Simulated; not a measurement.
# CeSi2Rh2: parallel and opposed starts, part 2 of 2

A self-consistent run ends on one state, which hangs on the start. Several orders of CeSi2Rh2 are therefore started and their energies compared.

Plane-wave spin-polarised DFT; first run at PBE with U = 6 eV on Ce f; each input names its own settings.

So far, largest site moment (μB): step 2 (order 1, typed as ferro +) 0.991.

In doubt: a part-filled 4f shell, where there is one, can sit in one of many states (steps 3, 4, 5, 6), so energies may not be the lowest and differences between runs may mislead; couplings from runs with rigid moments are approximate, which bears on exchange couplings and what follows from them; derivatives with an open 4f shell can jump between states (in some of the runs), which bears on exchange couplings and what follows from them.

## Step 3: Order 2, typed as antiferro q=(1/2,1/2,1/2) +−

Level of this step: PBE with U = 6 eV on Ce f; plane-wave spin-polarised DFT, collinear, default PAW files, self-consistent single point.

Wavevectors q are in fractions of the reciprocal vectors of the first cell as typed.

Opposed moments come next; the k mesh has the same density, so that energies compare.

The shells start from the occupation matrices of the lowest run so far, in the hope that the orders share one orbital state.

This order needs a doubled cell of 10 atoms.

Contents of input.yaml:

```yaml
crystal:
  lattice:
    - [-4.0981825748, 4.0981825748, 10.0827088962]
    - [0.0, 0.0, 10.0827088962]
    - [0.0, 4.0981825748, 0.0]
  atoms:
    - { symbol: Ce, position: [0.0, 0.0, 0.0], spin: 1.0 }
    - { symbol: Ce, position: [0.5, 0.0, 0.0], spin: -1.0 }
    - { symbol: Si, position: [0.0, 0.62437742, 0.0] }
    - { symbol: Si, position: [0.5, 0.62437742, 0.0] }
    - { symbol: Si, position: [0.0, 0.37562258, 0.0] }
    - { symbol: Si, position: [0.5, 0.37562258, 0.0] }
    - { symbol: Rh, position: [0.0, 0.25, 0.5] }
    - { symbol: Rh, position: [0.5, 0.25, 0.5] }
    - { symbol: Rh, position: [0.5, 0.75, 0.5] }
    - { symbol: Rh, position: [0.0, 0.75, 0.5] }
magnetization:
  spin_polarized: true
kpoints:
  mp_grid: { grid: [7, 14, 14] }
hamiltonian:
  xc: pbe
  hubbard:
    occupation_matrices:
      a0_more:
        matrix:
          - [0.0059, 0.0, 0.0, 0.0002, 0.0, 0.0, 0.0]
          - [0.0, 0.6015, 0.0, 0.0, 0.0, 0.4793, 0.0]
          - [0.0, 0.0, 0.0072, 0.0, 0.0, 0.0, -0.0011]
          - [0.0002, 0.0, 0.0, 0.0086, 0.0, 0.0, 0.0]
          - [0.0, 0.0, 0.0, 0.0, 0.0056, 0.0, 0.0]
          - [0.0, 0.4793, 0.0, 0.0, 0.0, 0.39, 0.0]
          - [0.0, 0.0, -0.0011, 0.0, 0.0, 0.0, 0.0048]
      a0_less:
        matrix:
          - [0.0055, 0.0, 0.0, -0.0001, 0.0, 0.0, 0.0]
          - [0.0, 0.0057, 0.0, 0.0, 0.0, 0.0003, 0.0]
          - [0.0, 0.0, 0.0063, 0.0, 0.0, 0.0, -0.0008]
          - [-0.0001, 0.0, 0.0, 0.0072, 0.0, 0.0, 0.0]
          - [0.0, 0.0, 0.0, 0.0, 0.0054, 0.0, 0.0]
          - [0.0, 0.0003, 0.0, 0.0, 0.0, 0.0042, 0.0]
          - [0.0, 0.0, -0.0008, 0.0, 0.0, 0.0, 0.0044]
    sites:
      - { site: 0, l: f, u_eff: 6.0, starting_ns: [{ spin: up, occupation_matrix: a0_more }, { spin: down, occupation_matrix: a0_less }] }
      - { site: 1, l: f, u_eff: 6.0, starting_ns: [{ spin: up, occupation_matrix: a0_less }, { spin: down, occupation_matrix: a0_more }] }
scf:
  occupations: { method: fermi_dirac, width: 0.1 }
  lower_state_search: "off"
checkpoint:
  write: ground.run
  compress: false
  write_wavefunctions: false
  write_every: 100000
```

On the command line:

```bash
$ dft run input.yaml --threads 4 --pin off --max-ram 8192MiB --backend cpu --events-out ev --progress --plain --runs-dir out
```

Numbers of over 12 decimals in the logs are rounded to 6 here.

Output:

```text
Warning: crystal.symmetry: narrowed to the stabiliser of the occupation matrices — unitary ops 16 → 8, anti-unitary 16 → 8; lowered by the specified shells (site 0, l: f), (site 1, l: f); largest admitted image defect 2.2e-16, smallest excluded 5.9e-1 — at a splitting's scale: the group the occupation matrices' own texture admits
[...]
band count auto-derived: 73, from the close of a first SCF at 66 (N_el = 108.0; filled up to band 54; 66 by the electrons, moments and atoms)
[...]
Crystal: 10 atoms, lattice volume = 169.340 Å³
Basis set: ecut = 420 eV, 3297 PW (Γ), FFT grids on a1−a2−a3, a2, a3
Bands: 66, of which v1, the nominal top of the filled ones, is band 54 counted from 1 (53 counted from 0)
Symmetry: 8 space group operations
k-points: 256 of 1372
[...]
Starting moments: Σ|m| = 2 μB on 2 of 10 sites
[...]
SCF iter   1: F=—  HF=-41328.156352 eV  |F-HF|=—  |Δ(HF+E_count)|=         —  Δρ=1.01e-1 (↑1.01e-1 ↓1.01e-1)  dr2=9.30e1  dr2_m=1.10e0  M=0.000 μB ∫|m|=2.135 μB  β_m=1.00  ethr=3.10e-3  ⟨swp⟩=7.2  Hψ=75747  notcnv=0  defer=24
[...]
SCF iter   6: F=—  HF=-41314.990803 eV  |F-HF|=—  |Δ(HF+E_count)|=   1.35e-2  Δρ=6.35e-4 (↑6.35e-4 ↓6.35e-4)  dr2=1.75e-3  dr2_m=3.55e-5  M=0.000 μB ∫|m|=2.314 μB  β_m=0.30  ethr=3.48e-5  ⟨swp⟩=5.5  Hψ=35961  notcnv=0  defer=443
[...]
spin-set hold released at iteration 6 (site moments contracting): the magnetisation degrees of freedom join the quasi-Newton model from the next iteration; the mixer history was flushed
SCF iter   7: F=—  HF=-41315.001053 eV  |F-HF|=—  |Δ(HF+E_count)|=   1.03e-2  Δρ=4.55e-4 (↑4.55e-4 ↓4.55e-4)  dr2=1.05e-3  dr2_m=5.12e-6  M=0.000 μB ∫|m|=2.315 μB  β_m=0.65  ethr=1.62e-6  ⟨swp⟩=2.9  Hψ=32760  notcnv=0  defer=419
[...]
SCF iter  14: F=-41315.011929 eV  HF=-41315.011929 eV  |F-HF|=7.60e-9  |Δ(HF+E_count)|=   5.11e-7  Δρ=1.21e-6 (↑1.21e-6 ↓1.21e-6)  dr2=1.55e-8  dr2_m=3.54e-10  M=0.000 μB ∫|m|=2.313 μB  ethr=5.43e-11  ⟨swp⟩=6.9  Hψ=63885  notcnv=0
SCF 1, on 66 bands, converged in 14 iterations: F = -41315.011929 eV; the run's SCF on all bands comes behind
[...]
The result of the SCF on 66 bands, without forces or a stress, told ahead of the SCF on all bands, whose result is the run's:
SCF converged after 14 iterations
Magnetization: 0.0000 μB (54.0000 up, 54.0000 down)
Absolute magnetization: 2.2809 μB (∫|ρ↑−ρ↓|, with the PAW one-centre terms)
[...]
Per-site moments (μB) at R_I (Å): [(0.996380, 1.302496), (-0.996380, 1.302496), (-0.00108285, 0.993696), (0.00108285, 0.993696), (-0.00108285, 0.993696), (0.00108285, 0.993696), (0.010502, 0.993696), (-0.010502, 0.993696), (-0.010502, 0.993696), (0.010502, 0.993696)]
Free energy (F): -41315.011929 eV
[...]
Internal energy: -41314.846820 eV  (E = F + TS)
E sigma→0 (E₀):  -41314.929374 eV
Entropy (-TS):   -0.165108 eV (-16.511 meV/atom)
Fermi energy:    15.828911 eV
[...]
--- Specified on-site occupations, and those of the state reported ---
  electrons in the specified blocks: 2.1246 specified, 2.1240 found
  site 0 (l=f) ↑: largest change of an orbital's occupation 0.0006; electrons 1.0236 specified, 1.0229 found; spectral distance 0.0005
  site 1 (l=f) ↓: largest change of an orbital's occupation 0.0006; electrons 1.0236 specified, 1.0229 found; spectral distance 0.0005
[...]
--- Band table (eV; the first three rows and the last of 512) ---
  k-point 0 ↑: bands = [... 50 lower, 15.0889, 15.6770, 15.6785, 15.7351, 15.7352, 15.9146, 17.0809, 17.8329, ... 8 higher]
  k-point 1 ↑: bands = [... 50 lower, 15.0612, 15.0988, 15.1286, 15.9326, 16.1216, 16.3628, 17.2034, 17.2613, ... 8 higher]
  k-point 2 ↑: bands = [... 50 lower, 14.4058, 15.0850, 15.1518, 16.1884, 16.2969, 16.3826, 16.9306, 17.7299, ... 8 higher]
  k-point 255 ↓: bands = [... 50 lower, 13.4769, 15.4602, 15.4738, 15.6971, 15.8572, 16.0646, 16.0747, 18.0274, ... 8 higher]
Bands: 73, of which v1, the nominal top of the filled ones, is band 54 counted from 1 (53 counted from 0)
[...]
Starting moments: Σ|m| = 2 μB on 2 of 10 sites; this step starts from the density that it was given
iter 1 solved again at ethr=4.65e-7 eV; its pass at ethr=3.10e-3 eV (dr2=5.03e-4 eV) is discarded
SCF iter   1: F=—  HF=-41315.011930 eV  |F-HF|=—  |Δ(HF+E_count)|=         —  Δρ=1.26e-6 (↑1.26e-6 ↓1.26e-6)  dr2=1.55e-8  dr2_m=3.61e-10  M=0.000 μB ∫|m|=2.313 μB  β_m=0.30  ethr=4.65e-7  ⟨swp⟩=4.0  Hψ=128634  notcnv=0
eigensolver tolerance schedule: the retry pair's looser diagonalisation over-reported the residual by 32348.08 of it (diagonalisation noise at an unbounded share of the residual, at the tolerance the schedule requests for it); recorded, not acted on — ethr = c·dr2/N_el stays at c = 1.0e-1
[...]
SCF iter   2: F=-41315.011929 eV  HF=-41315.011929 eV  |F-HF|=8.00e-10  |Δ(HF+E_count)|=   9.10e-7  Δρ=8.46e-7 (↑8.46e-7 ↓8.46e-7)  dr2=6.29e-9  dr2_m=2.82e-10  M=0.000 μB ∫|m|=2.313 μB  ethr=1.44e-11  ⟨swp⟩=12.4  Hψ=93004  notcnv=0
SCF 2 converged in 2 iterations: F = -41315.011929 eV  dr2 = 6.29e-9
SCF converged after 16 iterations (14 of them on 66 bands)
Magnetization: 0.0000 μB (54.0000 up, 54.0000 down)
Absolute magnetization: 2.2809 μB (∫|ρ↑−ρ↓|, with the PAW one-centre terms)
[...]
Per-site moments (μB) at R_I (Å): [(0.996380, 1.302496), (-0.996380, 1.302496), (-0.00108292, 0.993696), (0.00108292, 0.993696), (-0.00108292, 0.993696), (0.00108292, 0.993696), (0.010501, 0.993696), (-0.010501, 0.993696), (-0.010501, 0.993696), (0.010501, 0.993696)]
Free energy (F): -41315.011929 eV
[...]
Internal energy: -41314.846821 eV  (E = F + TS)
E sigma→0 (E₀):  -41314.929375 eV
Entropy (-TS):   -0.165108 eV (-16.511 meV/atom)
Fermi energy:    15.828916 eV
[...]
--- Specified on-site occupations, and those of the state reported ---
  electrons in the specified blocks: 2.1246 specified, 2.1240 found
[...]
--- Band table (eV; the first three rows and the last of 512) ---
  k-point 0 ↑: bands = [... 50 lower, 15.0889, 15.6770, 15.6785, 15.7351, 15.7352, 15.9146, 17.0809, 17.8329, ... 15 higher]
  k-point 1 ↑: bands = [... 50 lower, 15.0612, 15.0988, 15.1286, 15.9326, 16.1216, 16.3628, 17.2034, 17.2613, ... 15 higher]
  k-point 2 ↑: bands = [... 50 lower, 14.4059, 15.0850, 15.1518, 16.1884, 16.2969, 16.3826, 16.9306, 17.7299, ... 15 higher]
  k-point 255 ↓: bands = [... 50 lower, 13.4769, 15.4602, 15.4738, 15.6971, 15.8572, 16.0646, 16.0747, 18.0274, ... 15 higher]
Occupation matrices written to <dir>
```

Run time: 2.4 min. Hardware: 4 threads of Arm Neoverse V2, shared host; peak memory 4.4 GiB; 9.3 min of CPU time.

Site moment by atom:

```tsv
atom	site moment (μB)
Ce1	0.996
Ce2	-0.996
Si3	-0.001
Si4	0.001
Si5	-0.001
Si6	0.001
Rh7	0.011
Rh8	-0.011
Rh9	-0.011
Rh10	0.011
```

The run ends antiferromagnetic, with moments up to 0.996 μB, 0.244 meV an atom below the first run in free energy.

## Step 4: Run 3 (antiferro q=(0,1/2,0) +−)

A self-consistent run from these starting moments shows which magnetic state they lead to.

The shells start from the occupation matrices of the lowest run so far, in the hope that the orders share one orbital state.

This order needs a doubled cell of 10 atoms.

This run holds the same structure in another cell (a 11.630 → 5.815 Å, b 10.083 → 11.630 Å, c 4.098 → 5.815 Å, α 90.0 → 138.7°, β 69.4 → 138.7°, γ 29.9 → 59.8°).

Contents of input.yaml:

```yaml
crystal:
  lattice:
    - [-2.0490912874, 2.0490912874, 5.0413544481]
    - [4.0981825748, -4.0981825748, 10.0827088962]
    - [2.0490912874, 2.0490912874, -5.0413544481]
  atoms:
    - { symbol: Ce, position: [0.0, 0.0, 0.0], spin: 1.0 }
    - { symbol: Ce, position: [0.0, 0.5, 0.0], spin: -1.0 }
    - { symbol: Si, position: [0.62437742, 0.31218871, 0.0] }
    - { symbol: Si, position: [0.62437742, 0.81218871, 0.0] }
    - { symbol: Si, position: [0.37562258, 0.18781129, 0.0] }
    - { symbol: Si, position: [0.37562258, 0.68781129, 0.0] }
    - { symbol: Rh, position: [0.75, 0.125, 0.5] }
    - { symbol: Rh, position: [0.75, 0.625, 0.5] }
    - { symbol: Rh, position: [0.25, 0.375, 0.5] }
    - { symbol: Rh, position: [0.25, 0.875, 0.5] }
magnetization:
  spin_polarized: true
kpoints:
  mp_grid: { grid: [14, 7, 14] }
hamiltonian:
  xc: pbe
  hubbard:
    occupation_matrices:
      a0_more:
        matrix:
          - [0.0058, 0.0, 0.0, 0.0001, 0.0, 0.0, 0.0]
          - [0.0, 0.6009, 0.0, 0.0, 0.0, 0.4793, 0.0]
          - [0.0, 0.0, 0.0072, 0.0, 0.0, 0.0, -0.0011]
          - [0.0001, 0.0, 0.0, 0.0082, 0.0, 0.0, 0.0]
          - [0.0, 0.0, 0.0, 0.0, 0.0056, 0.0, 0.0]
          - [0.0, 0.4793, 0.0, 0.0, 0.0, 0.3903, 0.0]
          - [0.0, 0.0, -0.0011, 0.0, 0.0, 0.0, 0.0048]
      a0_less:
        matrix:
          - [0.0055, 0.0, 0.0, 0.0, 0.0, 0.0, 0.0]
          - [0.0, 0.0058, 0.0, 0.0, 0.0, 0.0003, 0.0]
          - [0.0, 0.0, 0.0063, 0.0, 0.0, 0.0, -0.0009]
          - [0.0, 0.0, 0.0, 0.0076, 0.0, 0.0, 0.0]
          - [0.0, 0.0, 0.0, 0.0, 0.0054, 0.0, 0.0]
          - [0.0, 0.0003, 0.0, 0.0, 0.0, 0.0041, 0.0]
          - [0.0, 0.0, -0.0009, 0.0, 0.0, 0.0, 0.0044]
    sites:
      - { site: 0, l: f, u_eff: 6.0, starting_ns: [{ spin: up, occupation_matrix: a0_more }, { spin: down, occupation_matrix: a0_less }] }
      - { site: 1, l: f, u_eff: 6.0, starting_ns: [{ spin: up, occupation_matrix: a0_less }, { spin: down, occupation_matrix: a0_more }] }
scf:
  occupations: { method: fermi_dirac, width: 0.1 }
  lower_state_search: "off"
checkpoint:
  write: ground.run
  compress: false
  write_wavefunctions: false
  write_every: 100000
```

Output:

```text
[...]
Crystal: 10 atoms, lattice volume = 169.340 Å³
Basis set: ecut = 420 eV, 3335 PW (Γ), FFT grids on a1+a3, a2+2a3, a3
Bands: 66, of which v1, the nominal top of the filled ones, is band 54 counted from 1 (53 counted from 0)
Symmetry: 4 space group operations
[...]
k-points: 372 of 1372
[...]
Starting moments: Σ|m| = 2 μB on 2 of 10 sites
[...]
k-point 1 ↑: bands = [... 50 lower, 14.4944, 14.5199, 14.8607, 15.1059, 15.7300, 15.9326, 17.1964, 17.2936, ... 15 higher]
  k-point 2 ↑: bands = [... 50 lower, 14.1591, 14.8089, 15.0855, 15.1539, 15.8821, 16.1884, 16.3889, 16.7832, ... 15 higher]
  k-point 371 ↓: bands = [... 50 lower, 14.4282, 15.9540, 15.9672, 16.1323, 16.4701, 17.0227, 17.1016, 17.9886, ... 15 higher]
Occupation matrices written to <dir>
[key lines of the parts left out:]
SCF converged after 16 iterations (14 of them on 66 bands)
Magnetization: 0.0000 μB (54.0000 up, 54.0000 down)
Free energy (F): -41315.008061 eV
Fermi energy:    15.827887 eV
```

It took 3.3 min on 4 threads; peak memory 6.2 GiB.

Site moment by atom:

```tsv
atom	site moment (μB)
Ce1	0.984
Ce2	-0.984
Si3	0.001
Si4	-0.001
Si5	-0.001
Si6	0.001
Rh7	-0.002
Rh8	0.002
Rh9	0.002
Rh10	-0.002
```

The run ends antiferromagnetic, with moments up to 0.984 μB, 0.143 meV an atom above the first run in free energy.

## Step 5: Run 4 (antiferro q=(0,0,1/2) +−)

To compare like with like, the orbital state of the lowest run so far is carried over.

The cell is doubled to 10 atoms to hold this order.

This run holds the same structure in another cell (b 11.630 → 5.815 Å, c 5.815 → 11.630 Å).

input.yaml, the sections that differ from step 4:

```yaml
crystal:
  lattice:
    - [-2.0490912874, 2.0490912874, 5.0413544481]
    - [2.0490912874, -2.0490912874, 5.0413544481]
    - [4.0981825748, 4.0981825748, -10.0827088962]
  atoms:
    - { symbol: Ce, position: [0.0, 0.0, 0.0], spin: 1.0 }
    - { symbol: Ce, position: [0.0, 0.0, 0.5], spin: -1.0 }
    - { symbol: Si, position: [0.62437742, 0.62437742, 0.0] }
    - { symbol: Si, position: [0.62437742, 0.62437742, 0.5] }
    - { symbol: Si, position: [0.37562258, 0.37562258, 0.0] }
    - { symbol: Si, position: [0.37562258, 0.37562258, 0.5] }
    - { symbol: Rh, position: [0.75, 0.25, 0.25] }
    - { symbol: Rh, position: [0.75, 0.25, 0.75] }
    - { symbol: Rh, position: [0.25, 0.75, 0.25] }
    - { symbol: Rh, position: [0.25, 0.75, 0.75] }
kpoints:
  mp_grid: { grid: [14, 14, 7] }
# magnetization, hamiltonian, scf, checkpoint: as in step 4
```

Output:

```text
[...]
Crystal: 10 atoms, lattice volume = 169.340 Å³
Basis set: ecut = 420 eV, 3355 PW (Γ), FFT grids on a1+a2+a3, a2, −a1+a2
Bands: 66, of which v1, the nominal top of the filled ones, is band 54 counted from 1 (53 counted from 0)
Symmetry: 4 space group operations
k-points: 372 of 1372
[...]
Starting moments: Σ|m| = 2 μB on 2 of 10 sites
[...]
k-point 1 ↑: bands = [... 50 lower, 14.3947, 14.5023, 14.8613, 15.1045, 15.1228, 15.9329, 16.4446, 16.4754, ... 15 higher]
  k-point 2 ↑: bands = [... 50 lower, 14.1653, 14.5462, 15.0860, 15.1518, 15.2520, 16.1886, 16.3542, 16.4119, ... 15 higher]
  k-point 371 ↓: bands = [... 50 lower, 14.0666, 15.9204, 16.3331, 16.3630, 16.3950, 16.7243, 17.1607, 17.5124, ... 15 higher]
Occupation matrices written to <dir>
[key lines of the parts left out:]
SCF converged after 16 iterations (14 of them on 66 bands)
Magnetization: 0.0000 μB (54.0000 up, 54.0000 down)
Free energy (F): -41315.010185 eV
Fermi energy:    15.829890 eV
```

Run time: 3.5 min. Hardware: 4 threads; peak memory 6.2 GiB; 14 min of CPU time.

The run ends antiferromagnetic, with moments up to 0.993 μB, 0.0692 meV an atom below the first run in free energy.

## Step 6: Order 5, typed as ferro +

The same order again, its shells started from the orbital state of the lowest run.

input.yaml, as its differences from that of step 5:

```diff
@@ -4,14 +4,9 @@
     - [2.0490912874, -2.0490912874, 5.0413544481]
-    - [4.0981825748, 4.0981825748, -10.0827088962]
+    - [2.0490912874, 2.0490912874, -5.0413544481]
   atoms:
     - { symbol: Ce, position: [0.0, 0.0, 0.0], spin: 1.0 }
-    - { symbol: Ce, position: [0.0, 0.0, 0.5], spin: -1.0 }
     - { symbol: Si, position: [0.62437742, 0.62437742, 0.0] }
-    - { symbol: Si, position: [0.62437742, 0.62437742, 0.5] }
     - { symbol: Si, position: [0.37562258, 0.37562258, 0.0] }
-    - { symbol: Si, position: [0.37562258, 0.37562258, 0.5] }
-    - { symbol: Rh, position: [0.75, 0.25, 0.25] }
-    - { symbol: Rh, position: [0.75, 0.25, 0.75] }
-    - { symbol: Rh, position: [0.25, 0.75, 0.25] }
-    - { symbol: Rh, position: [0.25, 0.75, 0.75] }
+    - { symbol: Rh, position: [0.75, 0.25, 0.5] }
+    - { symbol: Rh, position: [0.25, 0.75, 0.5] }
 magnetization:
@@ -19,3 +14,3 @@
 kpoints:
-  mp_grid: { grid: [14, 14, 7] }
+  mp_grid: { grid: [14, 14, 14] }
 hamiltonian:
@@ -44,3 +39,2 @@
       - { site: 0, l: f, u_eff: 6.0, starting_ns: [{ spin: up, occupation_matrix: a0_more }, { spin: down, occupation_matrix: a0_less }] }
-      - { site: 1, l: f, u_eff: 6.0, starting_ns: [{ spin: up, occupation_matrix: a0_less }, { spin: down, occupation_matrix: a0_more }] }
 scf:
```

Output:

```text
[...]
Crystal: 5 atoms, lattice volume = 84.670 Å³
Basis set: ecut = 420 eV, 1677 PW (Γ), FFT grids on a1+a3, a2+a3, a3
Bands: 33, of which v1, the nominal top of the filled ones, is band 27 counted from 1 (26 counted from 0)
Symmetry: 8 space group operations
k-points: 428 of 2744
[...]
Starting moments: Σ|m| = 1 μB on 1 of 5 sites
[...]
k-point 1 ↑: bands = [... 23 lower, 14.0780, 14.3962, 14.4870, 14.8375, 15.0770, 15.9238, 17.1921, 18.2345, ... 6 higher]
  k-point 2 ↑: bands = [... 23 lower, 14.0615, 14.0715, 14.1968, 15.0655, 15.1259, 16.1776, 16.3569, 18.5982, ... 6 higher]
  k-point 427 ↓: bands = [... 23 lower, 15.6921, 15.6951, 15.7392, 15.9531, 17.1009, 18.5510, 19.3493, 19.5198, ... 6 higher]
Occupation matrices written to <dir>
[key lines of the parts left out:]
SCF converged after 16 iterations (14 of them on 33 bands)
Magnetization: 1.0682 μB (27.5341 up, 26.4659 down)
Free energy (F): -20657.504747 eV
Fermi energy:    15.828863 eV
```

Elapsed: 88 s, on 4 threads; peak memory 2.3 GiB; 5.7 min of CPU time.

The run ends ferromagnetic, with moments up to 0.991 μB.

It ends on the same state as the earlier run of this order.

## Step 7: The states side by side

Lowest of the starts tried; no proof of the ground state. Ranking, by row:

```tsv
typed order	final state	order kept	energy over the lowest (meV an atom)	energy (meV a magnetic atom)	largest moment (μB)	net moment (μB a cell)	atoms
antiferro q=(1/2,1/2,1/2) +-	antiferromagnetic	yes	0	0	0.996	0	10
antiferro q=(0,0,1/2) +-	antiferromagnetic	yes	0.174	0.872	0.993	0	10
ferro +	ferromagnetic	yes	0.244	1.218	0.991	1.068	5
antiferro q=(0,1/2,0) +-	antiferromagnetic	yes	0.387	1.934	0.984	0	10
```

## Step 8: Check by the couplings

Couplings from a run on the lowest state (rigid moments), the nearest shells, then any above a tenth of the largest J:

```tsv
pair	distance (Å)	mean J (meV)	range within the shell (meV)
Ce–Ce	4.10	0.0138	0.048
Ce–Ce	5.80	0.0981	0
Ce–Ce	5.81	-0.0164	0
Ce–Ce	8.20	0.0170	0.018
Ce–Ce	8.21	-0.0118	0.014
Ce–Ce	9.16	0.00606	0
Ce–Ce	10.05	-0.00138	0
Ce–Ce	10.08	-0.0137	0
```

With E = −Σ J e·e over ordered pairs, summed pair by pair out to 11.60 Å, the orders cost (meV a magnetic atom):

```tsv
typed order	self-consistent	from the couplings
antiferro q=(1/2,1/2,1/2) +-	0.0	0.0
antiferro q=(0,0,1/2) +-	0.9	0.6
ferro +	1.2	0.7
antiferro q=(0,1/2,0) +-	1.9	1.0
```

## Step 9: What came out

- lowest state found: antiferromagnetic (typed antiferro q=(1/2,1/2,1/2) +−)
- largest site moment in that state: 0.996 μB
- net moment a cell in that state: 0 μB
- next state: antiferromagnetic, 0.872 meV a magnetic atom higher

What this shows: Of the runs that finished, the antiferromagnetic state from the start «antiferro q=(1/2,1/2,1/2) +−» lies lowest, with moments up to 0.996 μB, 0.87 meV a magnetic atom below the next, another antiferromagnetic state. The two lowest states lie so close that the mesh, the functional or spin–orbit coupling could swap them. The moments on Ce change by no more than 2 % between the orders, so they keep their size. The couplings rank the orders as the self-consistent runs do; the largest miss is 0.907 meV, on an order at 1.93 meV.

Caveats: Only free energies at a smearing of 0.1 eV are compared; with states at the Fermi level the differences shift at zero width. Only 4 distinct end states were reached, which is no proof of the ground state: further patterns and wavevectors are not in the ranking. The cell is a computed entry of a database, at its computed volume; whether it is the phase that this substance takes at low temperature was not checked, so the results belong to this structure alone. The program's own search for lower states was off in the run that this rests on. Compounds of Ce, Sm and Yb can be of mixed valence; a U then imposes a local moment that the real crystal need not have. Open f shells have many stationary orbital fillings and no spin–orbit coupling acts here, so the state need not be the lowest and spin-only moments miss the orbital part.

[Logs and program files are shortened in this print: banners, set-up blocks, solver, clock and traceback lines can be left out without a mark of their own.]

[Logs are printed without paths, hosts, clocks, repeated set-up lines and the standing remarks that a program may print on its own settings, such as how far it seeks lower states.]

[Hosts, paths, dates, database ids (printed as entryN), source tags and the programs' standing remarks are cut or masked in the printed files.]

[Where a cell is said to come from a database of computed structures, the database is the Materials Project.]
